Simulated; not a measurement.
# The interstitial Na_i (void) in SiC (P6_3mc) at charge 0, part 2 of 2

Wanted: the geometry of Na_i (void) at charge 0 in SiC (P6_3mc), and the states that it brings. We take a cell of 108 host atoms with 1 Na put in.

Plane-wave PAW DFT, r2SCAN; relaxation and single points of a defect supercell.

So far: The structure; Geometry, r2SCAN.

**3. Single point on the relaxed structure**

Level of this step: plane-wave PAW DFT, r2SCAN; single point of a neutral defect supercell on the structure relaxed with r2SCAN; PAW set soft_1.

The relaxed structure is kept and the sampling changed to a 2×2×2 shifted mesh. This run also reports how far each state near the gap is spread, and the spin density at the nuclei.

The sampling is now a 2×2×2 shifted mesh.

Input file q0_M1.point/input.yaml:

```yaml
crystal:
  checkpoint: "../q0_M1.relax.run"
  host: checkpoint
basis:
  ecutwfc: 500
  xc_grid: 2
hamiltonian:
  xc: r2scan
  pseudopotentials: { kind: paw, paw: { folder: soft_1 } }
kpoints:
  mp_grid: { grid: [2, 2, 2], shift: [0.5, 0.5, 0.5] }
magnetization:
  spin_polarized: true
  initial_magnetization: 1
  spin_locking: { lock_magnetization: hard }
scf:
  occupations: { method: fermi_dirac, width: 0.01 }
  max_iter: 60
output:
  forces: true
  eigenvalues: true
  charged_corrections:
    epsilon: [7.09, 7.09, 7.35]
    static_epsilon: [10.43, 10.43, 10.95]
    defect_position: [0.111111, 0.222222, 0.437048]
  eigenstates: { localisation: true }
  populations: true
  efg: {}
  band_densities: [{ bands: [v1, v1] }, { bands: [c1, c1] }]
  write_density: true
  write_potential: true
  volumetric_format: npy
checkpoint:
  read: "../q0_M1.relax.run"
  write: "../q0_M1.point.run"
  compress: false
  write_wavefunctions: false
  write_every: 100000
```

On the command line:

```
$ dft run input.yaml --threads 4 --pin off --max-ram 15073MiB --backend cpu --events-out ev --progress --plain --runs-dir out
```

Numbers of over 12 decimals in the logs are rounded to 6 here.

The log of the run:

```text
[...]
crystal.checkpoint: the structure is that of <dir>, a `relax` run, at its step 7: its result, under r2scan at a charge of 0 e; 109 atoms read, 0 with a starting moment; crystal.structure_sha256 for this input is
[...]
Crystal: 109 atoms, lattice volume = 1116.095 Å³
Basis set: ecut = 500 eV, 28399 PW (Γ), exchange–correlation on 144×144×240 points (8 copies of the dense FFT grid, shifted against one another)
Bands: 330, of which v1, the nominal top of the filled ones, is band 221 counted from 1 (220 counted from 0)
Symmetry: 1 space group operations
[...]
k-points: 4 of 8 (time reversal used)
[...]
Stability of the state it starts from, as read at its close in the collinear treatment: not read, because the mixer in use, unlike msr1, does not test its closes by its own steps (another_mixer); its run was given moments
Starting moments: Σ|m| = 1 μB on 109 of 109 sites; this step starts from the density that it was given
[...]
SCF iter   1: F=—  HF=-49613.567551 eV  |F-HF|=—  |Δ(HF+E_count)|=         —  Δρ=1.53e-3 (↑1.51e-3 ↓1.53e-3)  dr2=8.32e-2  dr2_τ=1.13e-3  dr2_m=2.08e-3  M=1.000 μB ∫|m|=1.074 μB  β_m=1.20  ethr=1.93e-5  ⟨swp⟩=9.4  Hψ=19599  notcnv=0
[...]
spin=Collinear: Kerker preconditioning applied to the charge; magnetization (m = ρ↑ − ρ↓) channel mixes plain (no charge-response kernel on spin).
SCF iter   2: F=—  HF=-49613.582727 eV  |F-HF|=—  |Δ(HF+E_count)|=   1.52e-2  Δρ=1.10e-3 (↑1.09e-3 ↓1.10e-3)  dr2=7.08e-2  dr2_τ=1.23e-4  dr2_m=2.10e-4  M=1.000 μB ∫|m|=1.081 μB  β_m=1.20  ethr=1.89e-5  ⟨swp⟩=5.9  Hψ=5160  notcnv=0  κ⁻¹=1.0e0(r=1)
[...]
SCF iter  12: F=-49613.582737 eV  HF=-49613.582737 eV  |F-HF|=7.86e-10  |Δ(HF+E_count)|=   8.06e-9  Δρ=5.67e-7 (↑5.60e-7 ↓5.67e-7)  dr2=7.74e-9  dr2_τ=6.00e-11  dr2_m=3.37e-10  M=1.000 μB ∫|m|=1.076 μB  ethr=8.83e-12  ⟨swp⟩=7.4  Hψ=12732  notcnv=0
SCF 1 converged in 12 iterations: F = -49613.582737 eV  dr2 = 7.74e-9
[...]
this state was not tested for a lower state beside it, because the mixer in use, unlike msr1, does not test its closes by its own steps (another_mixer; see scf.mixing.algorithm and scf.lower_state_search)
SCF converged after 12 iterations
Magnetization: 1.0000 μB (221.0000 up, 220.0000 down)
Absolute magnetization: 1.0799 μB (∫|ρ↑−ρ↓|, with the PAW one-centre terms)
[...]
Per-site moments (μB) at R_I (Å): [(0.00155993, 0.775216), (0.00272722, 0.765433), (0.00384369, 0.774172), [... 106 left out ...]
Free energy (F): -49613.582737 eV
[...]
Internal energy: -49613.577836 eV  (E = F + TS)
E sigma→0 (E₀):  -49613.580286 eV
Entropy (-TS):   -0.004902 eV (-0.045 meV/atom)
Fermi energy:    12.189442 (↑ 12.231747, ↓ 10.818249) eV
[...]
--- Forces (eV/Å), atoms counted from 1 ---
  atom   1  Si     0.12994826    -0.06894281     0.10199465
  atom   2  Si    -0.08224694     0.05137226    -0.00371097
  [... 2 atoms left out ...]
  atom   5  Si    -0.09220942    -0.00637310    -0.10486154
  [... 2 atoms left out ...]
  atom   8  C      0.19384447    -0.02725259     0.01812169
  [... 2 atoms left out ...]
  atom  11  C     -0.05355809     0.06059631     0.03341435
  [... 5 atoms left out ...]
  atom  17  Si     0.09087963    -0.04837162     0.10273552
  [... 2 atoms left out ...]
  atom  20  C      0.06055033    -0.04066618    -0.00134907
  [... 2 atoms left out ...]
  atom  23  C      0.00422688     0.02895904     0.02369712
  [... 29 atoms left out ...]
  atom  53  Si    -0.04074093     0.06925156    -0.10463417
  [... 2 atoms left out ...]
  atom  56  C      0.12399026    -0.15247466     0.01677068
  [... 26 atoms left out ...]
  atom  83  C     -0.00975092     0.01108104     0.02478625
  [... 25 atoms left out ...]
  atom 109  Na     0.01734999    -0.02577840    -0.06102912
  max |Σ_I F_I| component: 4.13e-2 eV/Å
--- PAW observables at the nuclei: V_zz in 10²¹ V/m², potentials from the cell's mean, atoms counted from 1 ---
  [... 8 lines on atoms farther from the defect left out ...]
  atom   5  Si V_zz =    -4.076446   η = 0.2449   by run symmetry: allowed
            electrostatic potential = -1361.261519 V   contact ρ = 12851.846999 e/Å³   contact ρ_s (e/Å³): all electrons +0.052447, valence +0.049900
  [... 4 lines on atoms farther from the defect left out ...]
  atom   8  C  V_zz =    -1.139419   η = 0.5154   by run symmetry: allowed
[...]
atom  11  C  V_zz =    +0.826895   η = 0.2870   by run symmetry: allowed
[...]
atom  17  Si V_zz =    -4.199425   η = 0.1006   by run symmetry: allowed
[...]
atom  20  C  V_zz =    -1.119293   η = 0.5452   by run symmetry: allowed
[...]
atom  23  C  V_zz =    +0.826865   η = 0.3385   by run symmetry: allowed
[...]
atom  53  Si V_zz =    -4.104503   η = 0.2398   by run symmetry: allowed
[...]
atom  56  C  V_zz =    -1.133818   η = 0.5174   by run symmetry: allowed
[...]
atom  83  C  V_zz =    +0.833274   η = 0.3349   by run symmetry: allowed
[...]
atom 109  Na V_zz =    +0.704850   η = 0.1978   by run symmetry: allowed
[...]
--- Band table (eV; the first three rows and the last of 8) ---
[...]
[... further k-points left out ...]
--- Löwdin populations: 109 sites ---
  site symbol       q [e]    m [muB]
     0     Si      2.9338     0.0073
     1     Si      3.0010     0.0114
  [... 2 atoms left out ...]
     4     Si      3.0367     0.0236
  [... 2 atoms left out ...]
     7      C      4.9937     0.0043
  [... 2 atoms left out ...]
    10      C      4.9829     0.0106
  [... 5 atoms left out ...]
    16     Si      3.0352     0.0194
  [... 2 atoms left out ...]
    19      C      4.9943     0.0044
  [... 2 atoms left out ...]
    22      C      4.9783     0.0058
  [... 29 atoms left out ...]
    52     Si      3.0369     0.0236
  [... 2 atoms left out ...]
    55      C      4.9937     0.0042
  [... 26 atoms left out ...]
    82      C      4.9783     0.0057
  [... 25 atoms left out ...]
   108     Na      8.1475     0.0004
  spilling = 0.010305 (of n_electrons = 441.000000)
--- Band densities, each state counted as filled ---
  window                                       electrons  max residual (eV)  cut levels
  bands: [v1, v1]                    1.000000 + 1.000000             1.9e-4           0
  bands: [c1, c1]                    1.000000 + 1.000000             1.7e-4           0
```

Wall time 9.9 min (4 threads of Arm Neoverse V1, shared host); peak memory 9.3 GiB.

Under r2SCAN at a 2×2×2 shifted mesh the largest force component on this structure is 0.20 eV/Å, so it isn't at rest in these settings.

From eigenstates.tsv, first k-point; energies on the run's zero. The participation number counts the atoms that a state is spread over, of 109; bands count from 0.

```
spin  band  energy (eV)  occupation  participation  largest share on  share
down   214        8.782        1.00           67.1               C48   0.03
down   215        8.886        1.00           69.8              C104   0.03
down   216        9.024        1.00           79.5               C43   0.02
down   217        9.038        1.00           79.3               C60   0.02
down   218        9.131        1.00           72.7                C7   0.02
down   219        9.261        1.00           80.0               C96   0.02
down   220       12.299        0.00           90.0              Si53   0.02
down   221       12.384        0.00          101.0               Si4   0.02
down   222       12.587        0.00           89.6               Si4   0.02
down   223       12.660        0.00           96.8              Si87   0.02
down   224       12.938        0.00          105.0              Si89   0.01
  up   215        8.877        1.00           69.5              C104   0.03
  up   216        9.016        1.00           79.9               C43   0.02
  up   217        9.030        1.00           79.6              C108   0.02
  up   218        9.122        1.00           72.2                C7   0.02
  up   219        9.255        1.00           80.1               C96   0.02
  up   220       12.235        0.41           84.2              Si53   0.02
  up   221       12.342        0.00          101.5              Si64   0.02
  up   222       12.537        0.00           85.8               Si4   0.02
  up   223       12.615        0.00           97.3              Si87   0.02
  up   224       12.892        0.00          104.5              Si89   0.01
  up   225       13.339        0.00           98.6               Si4   0.02
```

Löwdin populations of the atoms near the centre, and their excess over far atoms of the same element, which can also hold differences between inequivalent host sites (the log counts sites from 0):

```
 atom  distance from the centre (Å)  electrons  excess
Na109                          0.02      8.147       -
   C8                          2.07      4.994   0.014
  C56                          2.07      4.994   0.014
  C20                          2.08      4.994   0.015
  Si5                          2.19      3.037   0.093
 Si53                          2.19      3.037   0.093
 Si17                          2.20      3.035   0.092
  C11                          2.38      4.983   0.003
```

The atoms' spheres hold 0.18 of the 1 μB, none over 0.01 μB.

Contact couplings A = (2/3) μ0 ge μB gN μN ρs / (2S h), for each element's most abundant magnetic isotope:

```
atom  isotope  distance from the centre (Å)  contact spin density (e/Å³)  A (MHz)
 C11      13C                          2.38                        0.164     27.4
 C71      13C                          4.96                        0.132     22.0
 C93      13C                          6.74                        0.129     21.6
 C23      13C                          2.38                        0.112     18.6
 C83      13C                          2.38                        0.111     18.5
 C47      13C                          4.96                        0.108     17.9
 C35      13C                          4.96                        0.107     17.9
 Si2     29Si                          2.45                        0.133    -17.5
 C45      13C                          5.13                       0.0962     16.0
 C33      13C                          5.13                       0.0961     16.0
```

Spin density in the ac plane at fractional y = 0.222, through the centre, with atoms of Si and C and Na within 0.45 Å of it.

Values in units of 1e-3 e/Å³, 13 rows by 16 columns, each cell a mean:
```
 0.5  0.1  0.2  0.4  0.5  0.5  0.3  0.2  0.5  0.8  0.7  0.3  0.2  0.4  0.7  0.8
 0.4  0.7  0.7  0.4 -0.1  0.2  0.9  1.1  0.7  0.0  0.1  0.6  1.0  1.0  0.3  0.0
 0.8  0.2  0.5  0.9  0.5  0.4  0.2  0.4  1.5  1.1  0.8  0.6  0.1  0.7  0.8  0.7
 0.3 -0.4  0.1  0.7  0.4  0.1  0.6  0.6  0.5  0.6  0.4 -0.2  0.3  1.0  0.4  0.5
 2.1  0.8 -0.2  1.0  3.4  3.0  1.4  0.4  0.2  1.6  2.4  1.5  0.7  0.2  1.4  2.9
 1.0  0.4  0.2  0.5  0.7  1.2  1.2  0.5  0.2  0.4  0.7  0.7  0.5  0.3  0.1  0.9
 0.7  0.6  0.8  1.3  0.2  1.9  4.0  3.6  2.8  0.8  0.6  2.7  3.3  3.6  1.8  0.0
 0.2  0.4  0.3  0.2  0.1  0.5  1.0  1.1  0.8  0.3  0.4  0.9  1.0  0.9  0.5  0.3
 0.8  1.0  1.3  1.4  0.5  0.6  1.1  1.2  1.3  0.5  0.5  0.9  1.0  1.3  0.9  0.3
 1.3  2.4  2.3  1.2  0.0  0.9  2.7  3.1  1.8  0.2  0.3  1.8  2.8  2.3  0.7  0.0
 1.2  1.6  1.0  0.4  0.1  0.9  1.8  1.4  0.5  0.1  0.5  1.5  1.5  0.8  0.1  0.2
 1.0  0.7  0.2  0.7  0.8  1.1  1.1  0.3  0.4  0.5  0.8  1.1  0.5  0.3  0.5  0.6
 0.2  0.1  0.9  0.7  0.3  0.1  0.3  1.0  0.9  0.5  0.2  0.0  0.3  1.2  0.6  0.3
```
Columns run along a (9.2 Å), rows up along c (15.1 Å). Atoms in or near the plane, at fractional coordinates: Si at (0.11, 0.83), Si at (0.11, 0.17), C at (0.11, 0.71), C at (0.11, 0.04), Si at (0.45, 0.83), Si at (0.45, 0.17), C at (0.45, 0.71), C at (0.45, 0.04), Si at (0.78, 0.83), Si at (0.78, 0.17), C at (0.78, 0.71), C at (0.78, 0.04), Na at (0.11, 0.44).

Electrostatic potential energy in the ac plane at fractional y = 0.222, through the centre, with atoms of Si and C and Na within 0.45 Å of it. With pseudopotentials it is smooth inside the atoms' cores, unlike the true potential.

Values in eV, 13 rows by 16 columns, each cell a mean:
```
  9  11  11   9   6   8  11  11  10   6   6  10  11  11   8   5
  3  -9  -9   4   9   7  -7 -10  -1   9   9  -2 -10  -6   8   9
  0 -12 -13   2  11   6 -11 -11  -6  10  10  -7 -11 -11   7  11
  6 -21 -19   6   8   9 -12 -24   0   9   9  -2 -24 -10   9   8
  8   4   4   7   1   6   6   2   8   3   4   8   2   6   5   2
 11  13  13  11   8   9  12  13  12   9   9  12  13  12   9   8
  6  -4  -2   6   4   6  10  11   9   2   2   9  11  10   5   4
  3 -21 -19   5   9  11  12  13  12   9  10  12  13  12  11   9
  8  10  10   7   2   5  11  12   8   1   3   9  12  10   4   2
 10   9   9  10   9  10   9   9  10   9  10  10   9  10  10   9
 -2 -15 -16   0   9   4 -15 -13  -9   8   8 -11 -13 -15   6   9
  6 -10  -9   7  12   9  -5 -11   2  11  11   0 -12  -4  10  12
  4 -23 -21   5   4   6 -14 -27  -2   5   5  -4 -27 -11   6   4
```
Columns run along a (9.2 Å; values clipped at the 3rd and 97th percentile), rows up along c (15.1 Å). Atoms in or near the plane, at fractional coordinates: Si at (0.11, 0.83), Si at (0.11, 0.17), C at (0.11, 0.71), C at (0.11, 0.04), Si at (0.45, 0.83), Si at (0.45, 0.17), C at (0.45, 0.71), C at (0.45, 0.04), Si at (0.78, 0.83), Si at (0.78, 0.17), C at (0.78, 0.71), C at (0.78, 0.04), Na at (0.11, 0.44).

Valence density in the ac plane at fractional y = 0.222, through the centre, with atoms of Si and C and Na within 0.45 Å of it. It is the smooth field of the valence electrons, not physical close to the nuclei.

Values in units of 1e0 e/Å³, 13 rows by 16 columns, each cell a mean:
```
0.2 0.2 0.2 0.2 0.2 0.2 0.2 0.2 0.2 0.2 0.2 0.2 0.2 0.2 0.2 0.2
0.4 0.3 0.3 0.4 0.5 0.5 0.3 0.2 0.4 0.5 0.5 0.4 0.2 0.3 0.4 0.5
0.3 0.4 0.4 0.3 0.2 0.3 0.4 0.4 0.3 0.2 0.2 0.4 0.4 0.4 0.3 0.2
0.6 1.4 1.4 0.6 0.2 0.4 1.2 1.5 0.8 0.3 0.3 0.9 1.5 1.1 0.4 0.2
0.4 0.6 0.6 0.4 0.3 0.3 0.5 0.6 0.4 0.3 0.3 0.4 0.6 0.5 0.3 0.3
0.2 0.1 0.1 0.3 0.5 0.3 0.1 0.1 0.2 0.5 0.4 0.2 0.1 0.1 0.4 0.5
0.3 1.6 1.3 0.3 0.5 0.4 0.1 0.1 0.2 0.5 0.5 0.2 0.1 0.2 0.4 0.5
0.5 7.4 5.9 0.4 0.4 0.3 0.1 0.1 0.2 0.4 0.3 0.1 0.1 0.1 0.3 0.4
0.3 0.1 0.1 0.3 0.6 0.4 0.2 0.1 0.2 0.6 0.5 0.2 0.1 0.2 0.5 0.6
0.2 0.1 0.1 0.2 0.3 0.2 0.1 0.1 0.2 0.3 0.3 0.2 0.1 0.2 0.2 0.3
0.4 0.2 0.3 0.5 0.4 0.5 0.3 0.2 0.4 0.5 0.5 0.4 0.2 0.3 0.5 0.4
0.3 0.7 0.7 0.3 0.1 0.2 0.6 0.8 0.4 0.2 0.2 0.4 0.8 0.5 0.2 0.1
0.7 1.4 1.4 0.6 0.3 0.5 1.2 1.5 0.9 0.3 0.4 1.0 1.5 1.2 0.4 0.3
```
Columns run along a (9.2 Å), rows up along c (15.1 Å). Atoms in or near the plane, at fractional coordinates: Si at (0.11, 0.83), Si at (0.11, 0.17), C at (0.11, 0.71), C at (0.11, 0.04), Si at (0.45, 0.83), Si at (0.45, 0.17), C at (0.45, 0.71), C at (0.45, 0.04), Si at (0.78, 0.83), Si at (0.78, 0.17), C at (0.78, 0.71), C at (0.78, 0.04), Na at (0.11, 0.44).

From the caveats of place-levels on the r2SCAN run of this state at a 2×2×2 shifted mesh, each cut to its opening words:

- charge 0 (1 μB): a band-filling correction moves a carrier to the host's band edge, which changes its energy by -0.078 eV
- charge 0 (1 μB): its alignment with the host at atomic sites is doubtful: the mean over the far sites moves by -0.1007 eV from their farther parts to their nearer, more than [...]
- charge 0 (1 μB): its sublattices stand up to 0.0224 Å off the host's, which by the two runs' forces adds about +0.02 eV to its energy against the host's, and moves the band [...]
- charge 0 (1 μB): its moments are held at its close (magnetization.spin_locking), by a field of 0.042 eV a Bohr magneton, and its energy and levels are of the state that this [...]
- charge 0 (1 μB): flagged: stability check not made

**4. Outcome**

| Item | Value |
| --- | --- |
| charge | 0 |
| total moment | 1.00 μB, locked in the input |
| energy gained in the first finished relaxation of this state as set up | 5.75 eV, from the start as set up |
| largest displacement from the places given at the start | 0.19 Å |
| neighbours of Na109 | C 2.08, C 2.08, C 2.09, Si 2.18, Si 2.19, Si 2.19 Å |
| states at the filling edge | filled in part |

In words: At charge 0 the cell relaxes by 5.75 eV from its start (a figure that depends in part on that start) in its first finished relaxation; after the last one (r2SCAN) atoms stand up to 0.19 Å from the places given at the start. place-levels (r2SCAN) holds charge 0 at 1 μB, and puts (+1/0) at 2.41 eV (with band filling) above the valence top, with a gap of 2.37 eV. The energy fell by 5.753 eV from the randomly displaced start; against the sites as typed, Si17 ends farthest off, by 0.19 Å, once the mean shift is taken out. Under r2SCAN at a 2×2×2 shifted mesh, some levels at the filling edge are filled in part, under a smearing of 0.01 eV. Under r2SCAN at a 2×2×2 shifted mesh, the place-levels run that reads this state adds a band-filling term of -0.08 eV, which it does where it finds carriers beyond a band edge of the host. Under r2SCAN the spin or a carrier reads as spread out; as far as it is, those hyperfine couplings shrink as the cell grows and aren't those of a centre alone. What this leaves open: r2SCAN makes the gap too small and tends to spread out bound carriers; force components of up to 0.20 eV/Å remain in a run at the final settings.

[Logs are printed without paths, hosts, clocks, repeated set-up lines and the standing remarks that a program may print on its own settings, such as how far it seeks lower states.]

[Hosts, paths, dates, database ids (printed as entryN), source tags and the programs' standing remarks are cut or masked in the printed files.]

[A defect's name tells the site on which it was built; relaxed atoms can leave that site.]

[For some hosts the program warned that the k-mesh of the response run may be too coarse for force constants and the static dielectric constant; such warnings are not shown here.]
